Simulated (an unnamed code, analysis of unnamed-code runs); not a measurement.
# A hop of Li in Li5SbO5 (C2/m), charge 0, part 2 of 3

Wanted: path and barrier of a jump of Li in Li5SbO5 (C2/m) at charge 0. The case: V_Li hop (2.6 Å), in a cell of 88 host atoms with 1 Li taken out.

unnamed code; plane-wave PAW DFT, PBEsol; nudged elastic band between two relaxed defect structures.

So far: The starting structure; Relaxation of the start point, charge 0; Relaxation of the end point, charge 0.

## Step 4: Nudged elastic band, charge 0

5 movable images are laid between the ends on a pair-potential path, which keeps atoms from colliding in the first guess. Each image feels the true force across the path and a spring force along it. The highest image is set to climb to the top of the path.

This step: plane-wave PAW DFT, PBEsol; nudged elastic band between two relaxed defect structures.

The input, q0_M1.neb/input.yaml:

```yaml
crystal:
  lattice:
    - [9.67252122, -4.02857645, -0.00426987]
    - [9.67252122, 4.02857645, -0.00426987]
    - [-3.76185088, 0.0, 10.97365054]
  atoms:
    - { symbol: Li, position: [0.14482113, 0.14360924, 0.33038563] }
    - { symbol: Li, position: [0.00618437, -0.0053188, 0.25012757] }
    - { symbol: Li, position: [0.34283192, 0.34392694, 0.42989358] }
    - { symbol: Li, position: [0.15558921, 0.15394209, 0.06955007] }
    - { symbol: Li, position: [0.35623237, 0.3565462, 0.17269715] }
    - { symbol: Sb, position: [0.00035086, -8.758e-05, -7.657e-05] }
    - { symbol: O, position: [0.07570317, 0.06831942, 0.41184636] }
    - { symbol: O, position: [0.24818343, 0.24711247, -0.01135748] }
    - { symbol: O, position: [0.40977734, 0.42926457, 0.34174065] }
    - { symbol: O, position: [0.08809287, 0.0702134, 0.15942855] }
    - { symbol: O, position: [0.42325928, 0.43038062, 0.08607221] }
    - { symbol: Li, position: [0.14529309, 0.14511455, 0.82769294] }
    - { symbol: Li, position: [-0.00446982, 0.00672825, 0.74922383] }
    - { symbol: Li, position: [0.34362579, 0.34187373, 0.92789081] }
    - { symbol: Li, position: [0.15273793, 0.15413092, 0.57216158] }
    - { symbol: Li, position: [0.35619527, 0.35513466, 0.67058104] }
    - { symbol: Sb, position: [0.00061762, 0.00040813, 0.50017826] }
    - { symbol: O, position: [0.06929576, 0.07613867, 0.91271721] }
    - { symbol: O, position: [0.25319722, 0.25394577, 0.48910961] }
    - { symbol: O, position: [0.43041292, 0.41147529, 0.84041662] }
    - { symbol: O, position: [0.06674448, 0.09079097, 0.66000752] }
    - { symbol: O, position: [0.42967883, 0.42360625, 0.58560717] }
    - { symbol: Li, position: [0.14092628, 0.6416093, 0.32479054] }
    - { symbol: Li, position: [-0.0014445, 0.49798485, 0.25030242] }
    - { symbol: Li, position: [0.35298352, 0.84005336, 0.43566247] }
    - { symbol: Li, position: [0.15439943, 0.65431641, 0.0685537] }
    - { symbol: Li, position: [0.35883944, 0.85848901, 0.17576865] }
    - { symbol: Sb, position: [0.00013143, 0.49977114, -5.278e-05] }
    - { symbol: O, position: [0.07198954, 0.57279329, 0.41216755] }
    - { symbol: O, position: [0.24617301, 0.745369, -0.01516473] }
    - { symbol: O, position: [0.42687082, 0.9158829, 0.34236607] }
    - { symbol: O, position: [0.08541798, 0.57162766, 0.15846317] }
    - { symbol: O, position: [0.42461902, 0.93074235, 0.08732359] }
    - { symbol: Li, position: [0.14445837, 0.64736965, 0.82989979] }
    - { symbol: Li, position: [-0.00391913, 0.50511495, 0.74913499] }
    - { symbol: Li, position: [0.34411488, 0.84285144, 0.92805064] }
    - { symbol: Li, position: [0.1573683, 0.65679078, 0.57145443] }
    - { symbol: Li, position: [0.36834415, 0.8434605, 0.66726217] }
    - { symbol: Sb, position: [-0.00224014, 0.50198962, 0.500889] }
    - { symbol: O, position: [0.06915954, 0.57585491, 0.91218133] }
    - { symbol: O, position: [0.25575125, 0.75485966, 0.51600694] }
    - { symbol: O, position: [0.42837991, 0.91252846, 0.84046467] }
    - { symbol: O, position: [0.08198081, 0.57833773, 0.65970572] }
    - { symbol: O, position: [0.40961178, 0.94861558, 0.58825193] }
    - { symbol: Li, position: [0.64677213, 0.14632104, 0.33085625] }
    - { symbol: Li, position: [0.50118318, 0.00116467, 0.25009993] }
    - { symbol: Li, position: [0.83728887, 0.35296914, 0.43319146] }
    - { symbol: Li, position: [0.65691739, 0.15590471, 0.07084524] }
    - { symbol: Li, position: [0.85372002, 0.35382501, 0.17028907] }
    - { symbol: Sb, position: [0.50046525, -0.00064126, -0.00015392] }
    - { symbol: O, position: [0.57304635, 0.07239498, 0.41177927] }
    - { symbol: O, position: [0.75358512, 0.253531, 0.01527471] }
    - { symbol: O, position: [0.91475951, 0.42607044, 0.34138173] }
    - { symbol: O, position: [0.5735691, 0.08563564, 0.15938527] }
    - { symbol: O, position: [0.93093268, 0.42379779, 0.08779268] }
    - { symbol: Li, position: [0.64248943, 0.14015408, 0.82485624] }
    - { symbol: Li, position: [0.50303284, -0.00661837, 0.74908473] }
    - { symbol: Li, position: [0.84571873, 0.34554409, 0.93007914] }
    - { symbol: Li, position: [0.65516349, 0.15514252, 0.56863559] }
    - { symbol: Li, position: [0.85382894, 0.3663179, 0.67296683] }
    - { symbol: Sb, position: [0.50160816, -0.0018207, 0.50084207] }
    - { symbol: O, position: [0.57624786, 0.06823854, 0.91267599] }
    - { symbol: O, position: [0.74509549, 0.24523396, 0.48388115] }
    - { symbol: O, position: [0.91439179, 0.42887029, 0.84151828] }
    - { symbol: O, position: [0.57745364, 0.08107692, 0.65863385] }
    - { symbol: O, position: [0.94770503, 0.41084569, 0.58781862] }
    - { symbol: Li, position: [0.64215038, 0.64368464, 0.33169113] }
    - { symbol: Li, position: [0.4934388, 0.50510186, 0.24662345] }
    - { symbol: Li, position: [0.84575912, 0.84442286, 0.43099112] }
    - { symbol: Li, position: [0.65627477, 0.65712837, 0.07122781] }
    - { symbol: Li, position: [0.85519163, 0.85385789, 0.16993791] }
    - { symbol: Sb, position: [0.50002667, 0.49961698, -0.00025793] }
    - { symbol: O, position: [0.5641409, 0.57176961, 0.40588789] }
    - { symbol: O, position: [0.75287412, 0.75252514, 0.01288947] }
    - { symbol: O, position: [0.93016043, 0.91085457, 0.34065227] }
    - { symbol: O, position: [0.5698154, 0.58770512, 0.15879478] }
    - { symbol: O, position: [0.93175469, 0.92357618, 0.08761547] }
    - { symbol: Li, position: [0.64400593, 0.64111325, 0.82544077] }
    - { symbol: Li, position: [0.504382, 0.49224914, 0.75074581] }
    - { symbol: Li, position: [0.84514188, 0.84577926, 0.93009905] }
    - { symbol: Li, position: [0.85531049, 0.85632762, 0.66912381] }
    - { symbol: Sb, position: [0.50107266, 0.50038313, 0.50043522] }
    - { symbol: O, position: [0.57676675, 0.5686051, 0.91385683] }
    - { symbol: O, position: [0.75948602, 0.75933787, 0.50062155] }
    - { symbol: O, position: [0.91246982, 0.92993435, 0.8406575] }
    - { symbol: O, position: [0.58534309, 0.56236922, 0.66379977] }
    - { symbol: O, position: [0.92523639, 0.93094383, 0.58721343] }
basis:
  ecutwfc: 420
  xc_grid: 2
hamiltonian:
  xc: pbesol
kpoints:
  mp_grid: { grid: [1, 1, 1], shift: [0.25, 0.25, 0.25] }
magnetization:
  spin_polarized: true
  initial_magnetization: 1
  spin_locking: { lock_magnetization: hard }
scf:
  occupations: { method: fixed }
  max_iter: 100
output:
  forces: true
neb:
  images: 5
  f_tol: 0.04
  climbing: true
  initial_path: idpp
  max_iterations: 45
  order_check: true
  final_atoms:
    - { symbol: Li, position: [0.13258021, 0.15399092, 0.33167792] }
    - { symbol: Li, position: [0.00138035, -0.00075817, 0.25040243] }
[... 22 atom lines left out ...]
    - { symbol: Li, position: [0.34766604, 0.8456916, 0.42799525] }
[... 13 atom lines left out ...]
    - { symbol: Sb, position: [-0.00053242, 0.49885299, 0.49901656] }
[... 7 atom lines left out ...]
    - { symbol: Li, position: [0.66330731, 0.64598371, 0.56593399] }
[... 5 atom lines left out ...]
    - { symbol: O, position: [0.91717418, 0.43329976, 0.33521222] }
[... 6 atom lines left out ...]
    - { symbol: Li, position: [0.8587943, 0.35693929, 0.66898022] }
[... 2 atom lines left out ...]
    - { symbol: O, position: [0.73995556, 0.2384951, 0.49530775] }
[... 2 atom lines left out ...]
    - { symbol: O, position: [0.93624977, 0.42852908, 0.59421966] }
    - { symbol: Li, position: [0.64754238, 0.63362535, 0.32742538] }
[... 5 atom lines left out ...]
    - { symbol: O, position: [0.55243956, 0.58944544, 0.41203829] }
[... 8 atom lines left out ...]
    - { symbol: Sb, position: [0.50269388, 0.49747821, 0.49865558] }
[... 1 atom line left out ...]
    - { symbol: O, position: [0.75450706, 0.75269174, 0.51270196] }
[... 1 atom line left out ...]
    - { symbol: O, position: [0.58772526, 0.56998191, 0.65738623] }
    - { symbol: O, position: [0.92702317, 0.92764157, 0.58764904] }
```

Launch:

```
$ dft run input.yaml --threads 32 --pin off --max-ram 84787MiB --backend cuda --events-out ev --progress --plain --runs-dir out --max-vram 78GiB
```

Numbers of over 12 decimals in the logs are rounded to 6 here.

What it wrote:

```text
Warning: neb: disabling space-group detection — the band's intermediate images generally break the endpoint symmetry, so the full k-mesh is solved, and no spatial operation symmetrises the density, ex [...]
[...]
Crystal: 87 atoms, lattice volume = 855.080 Å³
Basis set: ecut = 420 eV, 16739 PW (Γ), exchange–correlation on 144×144×160 points (8 copies of the dense FFT grid, shifted against one another)
[...]
SCF iter   2: F=—  HF=-81684.293279 eV  |F-HF|=—  |Δ(HF+E_count)|=    1.14e1  Δρ=2.82e-2 (↑2.50e-2 ↓2.82e-2)  dr2=2.45e1  dr2_m=2.67e-1  M=1.000 μB ∫|m|=1.076 μB  β_m=0.45  ethr=3.10e-3  ⟨swp⟩=2.0  Hψ [...]
[...]
SCF iter  21: F=-81677.657616 eV  HF=-81677.657616 eV  |F-HF|=6.69e-10  |Δ(HF+E_count)|=   6.17e-9  Δρ=4.08e-7 (↑2.15e-7 ↓4.08e-7)  dr2=3.76e-9  dr2_m=2.01e-10  M=1.000 μB ∫|m|=1.137 μB  ethr=2.77e-12 [...]
SCF 1 converged in 21 iterations: F = -81677.657616 eV  dr2 = 3.76e-9
[...]
SCF 12 converged in 14 iterations: F = -81677.485903 eV  dr2 = 2.70e-9
[...]
SCF 48 converged in 4 iterations: F = -81677.061497 eV  dr2 = 3.06e-10
[...]
SCF 57 converged in 15 iterations: F = -81677.424479 eV  dr2 = 5.76e-9
[...]
```

It took 41 s on 1 × NVIDIA GB200 with 32 threads of Arm Neoverse V2, shared host; peak memory 2.5 GiB.

The path, image by image:

```csv
image,path (Å),energy (eV),"Li47: x, y, z (Å)"
0,0.000,0.0000,"9.883, -1.951, 4.749"
1,0.496,0.0910,"9.950, -1.682, 4.906"
2,0.992,0.3990,"10.096, -1.346, 5.171"
3,1.488,0.5970,"10.211, -1.012, 5.480"
4,1.982,0.4030,"10.329, -0.674, 5.782"
5,2.472,0.0980,"10.470, -0.340, 6.044"
6,2.963,0.0040,"10.535, -0.070, 6.205"
```

Numbers from this step:

```
free energy                           : -81677.0615 eV
total moment                          : 1 μB
integral of the absolute spin density : 1.127 μB
spin contamination                    : 6.28e-4
barrier forward                       : 0.5961 eV
barrier backward                      : 0.5924 eV
end less start                        : 0.003753 eV
hop length                            : 2.467 Å
```

Track of the atom that was set to move:

```csv
image,x (Å),y (Å),z (Å),nearest neighbour,distance (Å)
0,9.883,-1.951,4.749,O,2.004
1,9.95,-1.682,4.906,O,1.938
2,10.1,-1.346,5.171,O,1.838
3,10.21,-1.012,5.48,O,1.809
4,10.33,-0.674,5.782,O,1.841
5,10.47,-0.34,6.044,O,1.929
6,10.54,-0.07,6.205,O,1.995
```

The band met its tolerance of 0.04 eV/Å after 10 iterations, with image 3 on top (the start counts as 0). Li47, which moves farthest between the ends, has 5 O at 2.00 to 2.20 Å nearest at the start and 2 O at 1.81 Å at the top.

## Step 5: Single point at the start point, PBEsol, denser k-mesh

Three single points on a mesh of more k-points (start, top, end) test the sampling. The start is shown; top and end are run alike.

This step: plane-wave PAW DFT, PBEsol; single point of a defect supercell on a structure of the PBEsol path.

The input, q0_M1.start.mesh/input.yaml:

```yaml
crystal:
  lattice:
    - [9.67252122, -4.02857645, -0.00426987]
    - [9.67252122, 4.02857645, -0.00426987]
    - [-3.76185088, 0.0, 10.97365054]
  atoms:
    - { symbol: Li, position: [0.14482113, 0.14360924, 0.33038563] }
    - { symbol: Li, position: [0.00618437, -0.0053188, 0.25012757] }
[... 22 atom lines left out ...]
    - { symbol: Li, position: [0.35298352, 0.84005336, 0.43566247] }
[... 13 atom lines left out ...]
    - { symbol: Sb, position: [-0.00224014, 0.50198962, 0.500889] }
[... 7 atom lines left out ...]
    - { symbol: Li, position: [0.83728887, 0.35296914, 0.43319146] }
[... 5 atom lines left out ...]
    - { symbol: O, position: [0.91475951, 0.42607044, 0.34138173] }
[... 6 atom lines left out ...]
    - { symbol: Li, position: [0.85382894, 0.3663179, 0.67296683] }
[... 2 atom lines left out ...]
    - { symbol: O, position: [0.74509549, 0.24523396, 0.48388115] }
[... 2 atom lines left out ...]
    - { symbol: O, position: [0.94770503, 0.41084569, 0.58781862] }
    - { symbol: Li, position: [0.64215038, 0.64368464, 0.33169113] }
[... 5 atom lines left out ...]
    - { symbol: O, position: [0.5641409, 0.57176961, 0.40588789] }
[... 8 atom lines left out ...]
    - { symbol: Sb, position: [0.50107266, 0.50038313, 0.50043522] }
[... 1 atom line left out ...]
    - { symbol: O, position: [0.75948602, 0.75933787, 0.50062155] }
[... 1 atom line left out ...]
    - { symbol: O, position: [0.58534309, 0.56236922, 0.66379977] }
    - { symbol: O, position: [0.92523639, 0.93094383, 0.58721343] }
basis:
  ecutwfc: 420
  xc_grid: 2
hamiltonian:
  xc: pbesol
kpoints:
  mp_grid: { grid: [2, 2, 2], shift: [0.5, 0.5, 0.5] }
magnetization:
  spin_polarized: true
  initial_magnetization: 1
  spin_locking: { lock_magnetization: hard }
scf:
  occupations: { method: fixed }
  max_iter: 100
output:
  forces: true
  eigenvalues: true
checkpoint:
  write: "../q0_M1.start.mesh.run"
  compress: false
  write_wavefunctions: false
  write_every: 100000
```

What it wrote:

```text
[...]
Crystal: 87 atoms, lattice volume = 855.080 Å³
Basis set: ecut = 420 eV, 16739 PW (Γ), exchange–correlation on 144×144×160 points (8 copies of the dense FFT grid, shifted against one another)
Bands: 326, of which v1, the nominal top of the filled ones, is band 239 counted from 1 (238 counted from 0)
[...]
SCF iter   1: F=—  HF=-81695.389420 eV  |F-HF|=—  |Δ(HF+E_count)|=         —  Δρ=4.23e-2 (↑3.80e-2 ↓4.23e-2)  dr2=6.32e1  dr2_m=5.36e-1  M=1.000 μB ∫|m|=1.041 μB  β_m=0.30  ethr=3.10e-3  ⟨swp⟩=4.5  Hψ [...]
[...]
SCF iter   2: F=—  HF=-81684.182177 eV  |F-HF|=—  |Δ(HF+E_count)|=    1.12e1  Δρ=2.78e-2 (↑2.51e-2 ↓2.78e-2)  dr2=2.39e1  dr2_m=2.01e-1  M=1.000 μB ∫|m|=1.056 μB  β_m=0.44  ethr=3.10e-3  ⟨swp⟩=2.0  Hψ [...]
[...]
SCF iter   6: F=—  HF=-81677.501424 eV  |F-HF|=—  |Δ(HF+E_count)|=   2.68e-1  Δρ=4.34e-3 (↑2.30e-3 ↓4.34e-3)  dr2=4.14e-1  dr2_m=2.87e-2  M=1.000 μB ∫|m|=1.111 μB  β_m=0.49  ethr=5.56e-4  ⟨swp⟩=2.0  H [...]
[...]
SCF iter  20: F=—  HF=-81677.533524 eV  |F-HF|=—  |Δ(HF+E_count)|=   8.00e-9  Δρ=1.47e-6 (↑3.42e-7 ↓1.47e-6)  dr2=3.24e-8  dr2_m=3.60e-9  M=1.000 μB ∫|m|=1.116 μB  β_m=0.39  ethr=7.05e-12  ⟨swp⟩=2.9   [...]
[...]
SCF 1 converged in 22 iterations: F = -81677.533524 eV  dr2 = 1.22e-9
[...]
SCF converged after 22 iterations
[...]
```

Wall time 3.8 s (1 × NVIDIA GB200 with 32 threads); peak memory 1.5 GiB; 18 s of CPU time.

Read from the output:

| Item | Value |
| --- | --- |
| free energy | -81677.5335 eV |
| total moment | 1 μB |
| integral of the absolute spin density | 1.116 μB |
| spin contamination | 9.35e-4 |

## Step 6: Barrier from single points, PBEsol, denser k-mesh

Analysis of the runs above: barrier from PBEsol single points on the PBEsol path.

It gives:

- barrier forward: 0.5891 eV
- barrier backward: 0.5859 eV
- end less start: 0.003211 eV

This gives 0.589 eV against the band's 0.596 eV (backward 0.586 against 0.592 eV). On the mesh filled and empty bands overlap under fixed occupations, so these points aren't ground states and the test is void.

## Step 7: Single point at the start point, HSE06

A whole band with exact exchange would cost too much, so three single points on the path found stand in. The start is shown; top and end are run alike.

This step: plane-wave PAW DFT, HSE06; single point of a defect supercell on a structure of the PBEsol path.

q0_M1.start.hse06/input.yaml, as its differences from q0_M1.start.mesh/input.yaml of step 5:

```diff
@@ -36,5 +36,5 @@
 hamiltonian:
-  xc: pbesol
+  xc: hse06
 kpoints:
-  mp_grid: { grid: [2, 2, 2], shift: [0.5, 0.5, 0.5] }
+  mp_grid: { grid: [1, 1, 1], shift: [0.25, 0.25, 0.25] }
 magnetization:
@@ -50,3 +50,3 @@
 checkpoint:
-  write: "../q0_M1.start.mesh.run"
+  write: "../q0_M1.start.hse06.run"
   compress: false
```

What it wrote:

```text
Warning: kpoints.mp_grid.shift: disabling space-group detection — at a shift other than 0 and half a step a hybrid functional's run that is held to the crystal's symmetry can end above its lowest stat [...]
exact exchange: scf.exx.singularity resolves to wigner_seitz, which cuts the screened interaction at the faces of the exchange supercell's Wigner-Seitz cell, so that each pair interacts once, at the s [...]
[...]
Crystal: 87 atoms, lattice volume = 855.080 Å³
Basis set: ecut = 420 eV, 16739 PW (Γ), exchange–correlation on 144×144×160 points (8 copies of the dense FFT grid, shifted against one another)
Bands: 326, of which v1, the nominal top of the filled ones, is band 239 counted from 1 (238 counted from 0)
[...]
k-points: 1
[...]
hybrid outer 1: dexx = +1.948e-1 eV, tail = 6.70e-4 eV
[...]
SCF 3 converged in 12 iterations: F = -82645.739650 eV  dr2 = 2.22e-10
[...]
hybrid outer 2: dexx = +7.687e-6 eV, tail = 5.81e-8 eV, Δε = 5.56e-3 eV (about 9.19e-5 eV left of the loop's levels), ΔF = 8.07e-3 eV/Å (tail 6.08e-4)
[...]
```

It took 17 s on 1 × NVIDIA GB200 with 32 threads; peak memory 2.5 GiB; 59 s of CPU time.

Numbers from this step:

```
free energy                           : -82645.7396 eV
total moment                          : 1 μB
integral of the absolute spin density : 1.269 μB
spin contamination                    : 0.005214
```

## Step 8: Barrier from single points, HSE06

Analysis of the runs above: barrier from HSE06 single points on the PBEsol path.

It gives:

```
barrier forward  : 0.6214 eV
barrier backward : 0.6222 eV
end less start   : -7.94e-4 eV
```

This gives 0.621 eV against the band's 0.596 eV.

## Step 9: Single point at the start point, r2SCAN

Three single points with a meta-GGA, at its higher cutoff of 500 eV, show what it does to the barrier on the path found. The start is shown; top and end are run alike.

This step: plane-wave PAW DFT, r2SCAN; single point of a defect supercell on a structure of the PBEsol path.

q0_M1.start.r2scan/input.yaml, as its differences from q0_M1.start.hse06/input.yaml of step 7:

```diff
@@ -33,6 +33,6 @@
 basis:
-  ecutwfc: 420
+  ecutwfc: 500
   xc_grid: 2
 hamiltonian:
-  xc: hse06
+  xc: r2scan
 kpoints:
@@ -50,3 +50,3 @@
 checkpoint:
-  write: "../q0_M1.start.hse06.run"
+  write: "../q0_M1.start.r2scan.run"
   compress: false
```

What it wrote:

```text
Warning: This run holds its total moment fixed (magnetization.spin_locking.lock_magnetization: hard) and mixes its density by anderson or broyden (scf.mixing.algorithm, typed or taken by auto). Slabs  [...]
[...]
Crystal: 87 atoms, lattice volume = 855.080 Å³
Basis set: ecut = 500 eV, 21709 PW (Γ), exchange–correlation on 160×160×180 points (8 copies of the dense FFT grid, shifted against one another)
Bands: 326, of which v1, the nominal top of the filled ones, is band 239 counted from 1 (238 counted from 0)
[...]
k-points: 1
[...]
SCF iter   1: F=—  HF=-82815.362000 eV  |F-HF|=—  |Δ(HF+E_count)|=         —  Δρ=4.60e-2 (↑4.31e-2 ↓4.60e-2)  dr2=7.36e1  dr2_τ=1.52e0  dr2_m=4.24e-1  M=1.000 μB ∫|m|=1.056 μB  β_m=1.20  ethr=3.10e-3  [...]
[...]
SCF iter   2: F=—  HF=-82808.349620 eV  |F-HF|=—  |Δ(HF+E_count)|=    7.01e0  Δρ=2.80e-2 (↑2.80e-2 ↓2.80e-2)  dr2=2.59e1  dr2_τ=1.99e-1  dr2_m=1.42e-1  M=1.000 μB ∫|m|=1.149 μB  β_m=1.20  ethr=3.10e-3 [...]
[...]
SCF 1 converged in 20 iterations: F = -82807.133750 eV  dr2 = 5.13e-9
[...]
SCF converged after 20 iterations
[...]
```

The job ended after 2.9 s (1 × NVIDIA GB200 with 32 threads; peak memory 1.6 GiB).

Numbers from this step:

```
free energy                           : -82807.1337 eV
total moment                          : 1 μB
integral of the absolute spin density : 1.205 μB
spin contamination                    : 0.002356
```

(Continued in part 3 of 3.)

[Logs are printed without paths, hosts, clocks, repeated set-up lines and the standing remarks that a program may print on its own settings, such as how far it seeks lower states.]

[Hosts, paths, dates, database ids (printed as entryN), source tags and the programs' standing remarks are cut or masked in the printed files.]
